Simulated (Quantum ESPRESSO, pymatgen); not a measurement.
**Ba2MnMoO6: is the PBEsol cell converged?**

The experiment: a structure determination of Ba2MnMoO6 (Zeitschrift fuer Naturforschung, Teil B. Anorganische Chemie, Organische Chemie 58 571 2003; from the Crystallography Open Database) gives coordinates of symmetry Fm-3m and, in the standard setting, a = 8.1817 Å; the temperature isn't stated. Of 1 other database entry left by a screen for date, conditions and known doubts (one for each paper, copies merged, outliers from papers on other subjects dropped), 1 agrees within 0.3 % on the edges; its volume differs by -0.5 %. The runs start from another database entry of the same phase, one of these (a = 8.1680 Å). The calculations give a static lattice, without the thermal and zero-point expansion that the measured cell holds, so a cell somewhat smaller than measured can be the better one. The base settings aren't converged: a denser mesh moves the PBEsol volume by +0.3 %. Before PBEsol is judged against this, how far do numerical settings move its result?

Main program and level: Quantum ESPRESSO 7.5; plane-wave DFT, scalar-relativistic, without spin-orbit coupling; levels PBEsol, program as each step says.

## (1) The structure

It takes space group Fm-3m (No. 225, cubic). The conventional cell has a = 8.168 Å, b = 8.168 Å, c = 8.168 Å, α = 90.00°, β = 90.00°, γ = 90.00°. Ba has 12 O at 2.89 Å nearest. Nearest to Mn lie 6 O at 2.16 Å. Nearest to Mo lie 6 O at 1.93 Å. O has 1 Mo at 1.93 Å and 1 Mn at 2.16 Å and 4 Ba at 2.89 Å nearest. Farther neighbours and most contacts between anions are not listed.

## (2) PBEsol, the base run (Quantum ESPRESSO, GBRV 1.5 ultrasoft)

The work starts with PBEsol at the base settings of this series. The cutoff is 544 eV.

File pw.in:

```
&control
  calculation = 'vc-relax'
  pseudo_dir = './'
  outdir = './tmp'
  disk_io = 'none'
  tstress = .true.
  tprnfor = .true.
  forc_conv_thr = 3.89e-04
  etot_conv_thr = 1.0e-4
  nstep = 60
/
&system
  ibrav = 0
  nat = 10
  ntyp = 4
  ecutwfc = 40
  ecutrho = 240
  occupations = 'smearing'
  smearing = 'fd'
  degauss = 0.00367
  nspin = 2
  starting_magnetization(2) = 0.60
  starting_magnetization(3) = 0.40
/
&electrons
  conv_thr = 5.0e-08
  mixing_beta = 0.4
  electron_maxstep = 120
/
&ions
/
&cell
  press_conv_thr = 0.15
/
ATOMIC_SPECIES
  Ba 137.327 ba_pbesol_v1.uspp.F.UPF
  Mn 54.938 mn_pbesol_v1.5.uspp.F.UPF
  Mo 95.950 mo_pbesol_v1.uspp.F.UPF
  O 15.999 o_pbesol_v1.2.uspp.F.UPF
CELL_PARAMETERS angstrom
  0.00000000 4.08400000 4.08400000
  4.08400000 0.00000000 4.08400000
  4.08400000 4.08400000 0.00000000
ATOMIC_POSITIONS crystal
  Ba 0.25000000 0.25000000 0.25000000
  Ba 0.75000000 0.75000000 0.75000000
  Mn 0.00000000 0.00000000 0.00000000
  Mo 0.50000000 0.50000000 0.50000000
  O 0.73570000 0.26430000 0.26430000
  O 0.26430000 0.73570000 0.26430000
  O 0.26430000 0.73570000 0.73570000
  O 0.73570000 0.26430000 0.73570000
  O 0.26430000 0.26430000 0.73570000
  O 0.73570000 0.73570000 0.26430000
K_POINTS automatic
  6 6 6 0 0 0
```

Run with:

```
OMP_NUM_THREADS=1 mpirun -n 4 pw.x -nk 4 -in pw.in > pw.x.log
```

The log of the run:

```text
Program PWSCF v.7.5 starts

     This program is part of the open-source Quantum ESPRESSO suite
     for quantum simulation of materials; please cite
         "P. Giannozzi et al., J. Phys.:Condens. Matter 21 395502 (2009);
         "P. Giannozzi et al., J. Phys.:Condens. Matter 29 465901 (2017);
         "P. Giannozzi et al., J. Chem. Phys. 152 154105 (2020);
          URL
     in publications or presentations arising from this work. More details at

     Parallel version (MPI & OpenMP), running on       4 processor cores
     Number of MPI processes:                 4
     Threads/MPI process:                     1

     MPI processes distributed on     1 nodes
     19424 MiB available memory on the printing compute node when the environment starts

     Current dimensions of program PWSCF are:
     Max number of different atomic species (ntypx) = 10
     Max number of k-points (npk) =  40000
     Max angular momentum in pseudopotentials (lmaxx) =  4
     Message from routine setup:
     using ibrav=0 with symmetry is DISCOURAGED, use correct ibrav instead

     K-points division:     npool     =       4
     Subspace diagonalization in iterative solution of the eigenvalue problem:
     a serial algorithm will be used

     G-vector sticks info
     --------------------
     sticks:   dense  smooth     PW     G-vecs:    dense   smooth      PW
     Sum        1969    1303    379                57655    31283    4957

     Using Slab Decomposition

     bravais-lattice index     =            0
     lattice parameter (alat)  =      10.9144  a.u.
     unit-cell volume          =     919.3562 (a.u.)^3
     number of atoms/cell      =           10
     number of atomic types    =            4
     number of electrons       =        85.00
     number of Kohn-Sham states=           52
     kinetic-energy cutoff     =      40.0000  Ry
     charge density cutoff     =     240.0000  Ry
     scf convergence threshold =      5.0E-08
     mixing beta               =       0.4000
     number of iterations used =            8  plain     mixing
     energy convergence thresh.=      1.0E-04
     force convergence thresh. =      3.9E-04
     press convergence thresh. =      1.5E-01
     Exchange-correlation= SLA  PW   PSX  PSC
                           (   1   4  10   8   0   0   0)
     nstep                     =           60

     celldm(1)=  10.914393  celldm(2)=   0.000000  celldm(3)=   0.000000
     celldm(4)=   0.000000  celldm(5)=   0.000000  celldm(6)=   0.000000

     crystal axes: (cart. coord. in units of alat)
               a(1) = (   0.000000   0.707107   0.707107 )
               a(2) = (   0.707107   0.000000   0.707107 )
               a(3) = (   0.707107   0.707107   0.000000 )

     reciprocal axes: (cart. coord. in units 2 pi/alat)
               b(1) = ( -0.707107  0.707107  0.707107 )
               b(2) = (  0.707107 -0.707107  0.707107 )
               b(3) = (  0.707107  0.707107 -0.707107 )

     PseudoPot. # 1 for Ba read from file:
     ./ba_pbesol_v1.uspp.F.UPF
     Pseudo is Ultrasoft + core correction, Zval = 10.0
     Generated by new atomic code, or converted to UPF format
     Using radial grid of  907 points,  7 beta functions with:
                l(1) =   0
                l(2) =   0
                l(3) =   1
                l(4) =   1
                l(5) =   2
                l(6) =   2
                l(7) =   3
     Q(r) pseudized with  6 coefficients,  rinner =    1.700   1.700   1.700
                                                       1.700   1.700   1.700
                                                       1.700

     PseudoPot. # 2 for Mn read from file:
     ./mn_pbesol_v1.5.uspp.F.UPF
     Pseudo is Ultrasoft + core correction, Zval = 15.0
     Generated by new atomic code, or converted to UPF format
     Using radial grid of  859 points,  6 beta functions with:
                l(1) =   0
                l(2) =   0
                l(3) =   1
[...]
Q(r) pseudized with  8 coefficients,  rinner =    0.950   0.950   0.950
                                                       0.950   0.950

     PseudoPot. # 3 for Mo read from file:
     ./mo_pbesol_v1.uspp.F.UPF
     Pseudo is Ultrasoft + core correction, Zval = 14.0
     Generated by new atomic code, or converted to UPF format
     Using radial grid of  889 points,  6 beta functions with:
[...]
Q(r) pseudized with  6 coefficients,  rinner =    1.000   1.000   1.000
                                                       1.000   1.000

     PseudoPot. # 4 for O  read from file:
     ./o_pbesol_v1.2.uspp.F.UPF
     Pseudo is Ultrasoft + core correction, Zval =  6.0
     Generated by new atomic code, or converted to UPF format
     Using radial grid of  737 points,  5 beta functions with:
[...]
Q(r) pseudized with  8 coefficients,  rinner =    0.900   0.900   0.900
                                                       0.900   0.900

     atomic species   valence    mass     pseudopotential
     Ba               10.00   137.32700     Ba( 1.00)
     Mn               15.00    54.93800     Mn( 1.00)
     Mo               14.00    95.95000     Mo( 1.00)
[...]
site n.     atom                  positions (alat units)
         1        Ba     tau(   1) = (   0.3467419   0.3467419   0.3467419  )
         2        Ba     tau(   2) = (   1.0402257   1.0402257   1.0402257  )
         3        Mn     tau(   3) = (   0.0000000  -0.0000000   0.0000000  )
         4        Mo     tau(   4) = (   0.6934838   0.6934838   0.6934838  )
         5        O      tau(   5) = (   0.3550750   0.6934838   0.6934838  )
         6        O      tau(   6) = (   0.6934838   0.3550750   0.6934838  )
         7        O      tau(   7) = (   1.0318927   0.6934838   0.6934838  )
         8        O      tau(   8) = (   0.6934838   1.0318927   0.6934838  )
         9        O      tau(   9) = (   0.6934838   0.6934838   0.3550750  )
        10        O      tau(  10) = (   0.6934838   0.6934838   1.0318927  )

     number of k points=    16  Fermi-Dirac smearing, width (Ry)=  0.0037
     [... k-point list left out ...]

     Dense  grid:    54313 G-vectors     FFT dimensions: (  54,  54,  54)

     Smooth grid:    29627 G-vectors     FFT dimensions: (  45,  45,  45)

     Estimated max dynamical RAM per process >     196.28 MB

     Estimated total dynamical RAM >     705.58 MB

     Check: negative core charge=   -0.000009
     Generating pointlists ...

     Initial potential from superposition of free atoms

     starting charge      84.4713, renormalised to      85.0000

[...]
Starting wfcs are   76 randomized atomic wfcs

[...]
per-process dynamical memory:   112.4 Mb

     Self-consistent Calculation

[...]
total energy              =    -685.03881098 Ry
[...]
iteration # 11     ecut=    40.00 Ry     beta= 0.40
     Davidson diagonalization with overlap
     ethr =  1.27E-08,  avg # of iterations =  2.2

[...]
total cpu time spent up to now is      370.4 secs

     total energy              =    -685.03881214 Ry
     estimated scf accuracy    <       0.00000197 Ry

     total magnetization       =     3.51 Bohr mag/cell
     absolute magnetization    =     4.22 Bohr mag/cell

     iteration # 12     ecut=    40.00 Ry     beta= 0.40
     Davidson diagonalization with overlap
     ethr =  2.32E-09,  avg # of iterations =  3.0

[...]
total cpu time spent up to now is      373.9 secs

     total energy              =    -685.03881252 Ry
     estimated scf accuracy    <       0.00000008 Ry

     total magnetization       =     3.51 Bohr mag/cell
     absolute magnetization    =     4.22 Bohr mag/cell

     iteration # 13     ecut=    40.00 Ry     beta= 0.40
     Davidson diagonalization with overlap
     ethr =  9.91E-11,  avg # of iterations =  4.4

     negative rho (up, down):  8.729E-02 8.733E-02

     total cpu time spent up to now is      378.0 secs

     total energy              =    -685.03881257 Ry
     estimated scf accuracy    <       0.00000002 Ry

     total magnetization       =     3.51 Bohr mag/cell
     absolute magnetization    =     4.22 Bohr mag/cell

     iteration # 14     ecut=    40.00 Ry     beta= 0.40
     Davidson diagonalization with overlap
     ethr =  2.01E-11,  avg # of iterations =  2.4

     negative rho (up, down):  8.729E-02 8.733E-02

     total cpu time spent up to now is      381.5 secs

     total energy              =    -685.03881258 Ry
     estimated scf accuracy    <          1.1E-09 Ry

     total magnetization       =     3.51 Bohr mag/cell
     absolute magnetization    =     4.22 Bohr mag/cell

     iteration # 15     ecut=    40.00 Ry     beta= 0.40
     Davidson diagonalization with overlap
     ethr =  1.27E-12,  avg # of iterations =  3.3

     negative rho (up, down):  8.729E-02 8.733E-02

     Magnetic moment per site  (integrated on atomic sphere of radius R)
[...]
atom   6 (R=0.137)  charge=  5.2971  magn=  0.0252
     atom   7 (R=0.137)  charge=  5.2971  magn=  0.0252
     atom   8 (R=0.137)  charge=  5.2971  magn=  0.0252
     atom   9 (R=0.137)  charge=  5.2971  magn=  0.0252
     atom  10 (R=0.137)  charge=  5.2971  magn=  0.0252

     total cpu time spent up to now is      385.4 secs

     End of self-consistent calculation
     [... eigenvalues left out ...]
     the Fermi energy is    13.0945 ev

!    total energy              =    -685.03881258 Ry
     estimated scf accuracy    <          8.4E-11 Ry
     smearing contrib. (-TS)   =      -0.00188440 Ry
     internal energy E=F+TS    =    -685.03692817 Ry

     The total energy is F=E-TS. E is the sum of the following terms:
     one-electron contribution =    -231.38952129 Ry
     hartree contribution      =     167.61011570 Ry
     xc contribution           =    -144.39107282 Ry
     ewald contribution        =    -476.86644977 Ry

     total magnetization       =     3.51 Bohr mag/cell
     absolute magnetization    =     4.22 Bohr mag/cell

     convergence has been achieved in  15 iterations

     negative rho (up, down):  8.729E-02 8.733E-02

     Forces acting on atoms (cartesian axes, Ry/au):

[...]
atom    6 type  4   force =    -0.00000000   -0.00003418    0.00000000
     atom    7 type  4   force =     0.00003418   -0.00000000    0.00000000
     atom    8 type  4   force =    -0.00000000    0.00003418    0.00000000
     atom    9 type  4   force =     0.00000000   -0.00000000   -0.00003418
     atom   10 type  4   force =     0.00000000   -0.00000000    0.00003418

     Total force =     0.000084     Total SCF correction =     0.000012
     SCF correction compared to forces is large: reduce conv_thr to get better values

     Computing stress (Cartesian axis) and pressure

     negative rho (up, down):  8.729E-02 8.733E-02
          total   stress  (Ry/bohr**3)                   (kbar)     P=       -0.08
  -0.00000055   0.00000000   0.00000000           -0.08        0.00        0.00
   0.00000000  -0.00000055   0.00000000            0.00       -0.08        0.00
   0.00000000   0.00000000  -0.00000055            0.00        0.00       -0.08

     Message from routine punch:
     Nothing written, as per user request (disk_io='none')

     [... timings left out ...]
=------------------------------------------------------------------------------=
   JOB DONE.
=------------------------------------------------------------------------------=
```

Wall time 6.5 min (4 MPI ranks of Arm Neoverse V2, shared host); peak memory 0.97 GiB.

The steps of the relaxation:

| step | energy less that of the first step (eV) | largest force (eV/Å) | volume (Å³) |
| --- | --- | --- | --- |
| 1 | 0.0000 | 0.4260 | 136.23 |
| 2 | -0.0338 | 0.3609 | 134.93 |
| 3 | -0.0745 | 0.2596 | 133.02 |
| 4 | -0.1117 | 0.1533 | 130.44 |
| 5 | -0.1228 | 0.0488 | 127.73 |
| 6 | -0.1245 | 0.0222 | 128.77 |
| 7 | -0.1247 | 0.0005 | 128.51 |
| 8 | -0.1199 | 0.0009 | 128.51 |

| conventional cell, symmetrised | before | after | change |
| --- | --- | --- | --- |
| a (Å) | 8.168 | 8.011 | -1.9 % |
| b (Å) | 8.168 | 8.011 | -1.9 % |
| c (Å) | 8.168 | 8.011 | -1.9 % |
| volume (Å³/atom) | 13.62 | 12.85 | -5.7 % |

The atoms that moved most (Å, as changes of fractional coordinates times the final cell):

| atom | dx | dy | dz | length |
| --- | --- | --- | --- | --- |
| O7 | 0.066 | 0.000 | 0.000 | 0.066 |
| O8 | 0.000 | 0.066 | 0.000 | 0.066 |
| O10 | 0.000 | 0.000 | 0.066 | 0.066 |
| O5 | -0.066 | 0.000 | 0.000 | 0.066 |
| O9 | 0.000 | 0.000 | -0.066 | 0.066 |
| O6 | 0.000 | -0.066 | 0.000 | 0.066 |

Final coordinates:

```
Ba Mn Mo O
1.0
     0.00000    4.00532    4.00532
     4.00532    0.00000    4.00532
     4.00532    4.00532    0.00000
Ba Mn Mo O
2 1 1 6
Direct
  0.25000 0.25000 0.25000
  0.75000 0.75000 0.75000
  0.00000 0.00000 0.00000
  0.50000 0.50000 0.50000
  0.74399 0.25601 0.25601
  0.25601 0.74399 0.25601
  0.25601 0.74399 0.74399
  0.74399 0.25601 0.74399
  0.25601 0.25601 0.74399
  0.74399 0.74399 0.25601
```

Quantum ESPRESSO ends a cell relaxation with one calculation on a basis chosen anew, whose energy isn't comparable with those of the walk. The program keeps the symmetry of the start, so no distortion to lower symmetry was tested.

Conventional cell: a = 8.0106 Å (-2.09 %); volume 12.851 Å³ an atom; total moment 3.51 μB a primitive cell.

PBEsol: volume error -6.1 %. Part of it may come from the ferromagnetic order that the start imposes.

## (3) PBEsol, k-mesh 3×3×3

This run takes the base input with another k-mesh, to see whether the cell has converged in Brillouin-zone sampling.

pw.in, as its differences from that of step 2:

```diff
@@ -55,2 +55,2 @@
 K_POINTS automatic
-  6 6 6 0 0 0
+  3 3 3 0 0 0
```

The log of the run:

```text
[banner, memory and clock lines left out]
Program PWSCF v.7.5 starts

          URL

     Message from routine setup:
     using ibrav=0 with symmetry is DISCOURAGED, use correct ibrav instead

     G-vector sticks info

     bravais-lattice index     =            0
     lattice parameter (alat)  =      10.9144  a.u.
     unit-cell volume          =     919.3562 (a.u.)^3
     number of atoms/cell      =           10
[...]
Computing stress (Cartesian axis) and pressure

     negative rho (up, down):  8.738E-02 8.786E-02
          total   stress  (Ry/bohr**3)                   (kbar)     P=       -0.23
[...]
0.00000000  -0.00000157   0.00000000            0.00       -0.23        0.00
   0.00000000   0.00000000  -0.00000157            0.00        0.00       -0.23

     Message from routine punch:
     Nothing written, as per user request (disk_io='none')

     [... timings left out ...]
[key lines of the parts left out:]
!    total energy              =    -685.03583274 Ry
total magnetization       =     4.33 Bohr mag/cell
the Fermi energy is    12.7350 ev
convergence has been achieved in  14 iterations
```

Run time: 2.1 min. Hardware: 4 MPI ranks; peak memory 0.9 GiB.

Conventional cell: a = 8.0736 Å (-1.32 %); volume 13.156 Å³ an atom; total moment 4.33 μB a primitive cell.

PBEsol, k-mesh 3×3×3: volume error -3.9 %, against -6.1 % for PBEsol; the edges move by 0.79 % at most. The moment changes too, from 3.51 to 4.33 μB, and moment and volume are coupled.

## (4) PBEsol, cutoff 735 eV

This run takes the base input with another plane-wave cutoff, for wavefunctions and density alike. Stress converges more slowly with the basis than energy does, so cells feel a low cutoff first.

pw.in, as its differences from that of step 3:

```diff
@@ -15,4 +15,4 @@
   ntyp = 4
-  ecutwfc = 40
-  ecutrho = 240
+  ecutwfc = 54
+  ecutrho = 324
   occupations = 'smearing'
@@ -55,2 +55,2 @@
 K_POINTS automatic
-  3 3 3 0 0 0
+  6 6 6 0 0 0
```

The log of the run:

```text
[banner, memory and clock lines left out]
Program PWSCF v.7.5 starts

          URL

     Message from routine setup:
     using ibrav=0 with symmetry is DISCOURAGED, use correct ibrav instead

     G-vector sticks info

     bravais-lattice index     =            0
     lattice parameter (alat)  =      10.9144  a.u.
     unit-cell volume          =     919.3562 (a.u.)^3
     number of atoms/cell      =           10
[...]
Computing stress (Cartesian axis) and pressure

     negative rho (up, down):  8.763E-02 8.761E-02
          total   stress  (Ry/bohr**3)                   (kbar)     P=       -0.55
[...]
0.00000000  -0.00000373   0.00000000            0.00       -0.55        0.00
   0.00000000   0.00000000  -0.00000373            0.00        0.00       -0.55

     Message from routine punch:
     Nothing written, as per user request (disk_io='none')

     [... timings left out ...]
[key lines of the parts left out:]
!    total energy              =    -685.04439046 Ry
total magnetization       =     3.51 Bohr mag/cell
the Fermi energy is    13.1032 ev
convergence has been achieved in  15 iterations
```

Wall time 11 min (4 MPI ranks); peak memory 1.4 GiB.

Conventional cell: a = 8.0093 Å (-2.11 %); volume 12.845 Å³ an atom; total moment 3.51 μB a primitive cell.

PBEsol, cutoff 735 eV: volume error -6.2 %, against -6.1 % for PBEsol; the edges move by 0.02 % at most.

(Part 1 of 2 ends here.)

[Logs are printed without paths, hosts, clocks, repeated set-up lines and the standing remarks that a program may print on its own settings, such as how far it seeks lower states.]

[Hosts, paths, dates, database ids (printed as entryN), source tags and the programs' standing remarks are cut or masked in the printed files.]

[Quantum ESPRESSO's closing line is left out.]
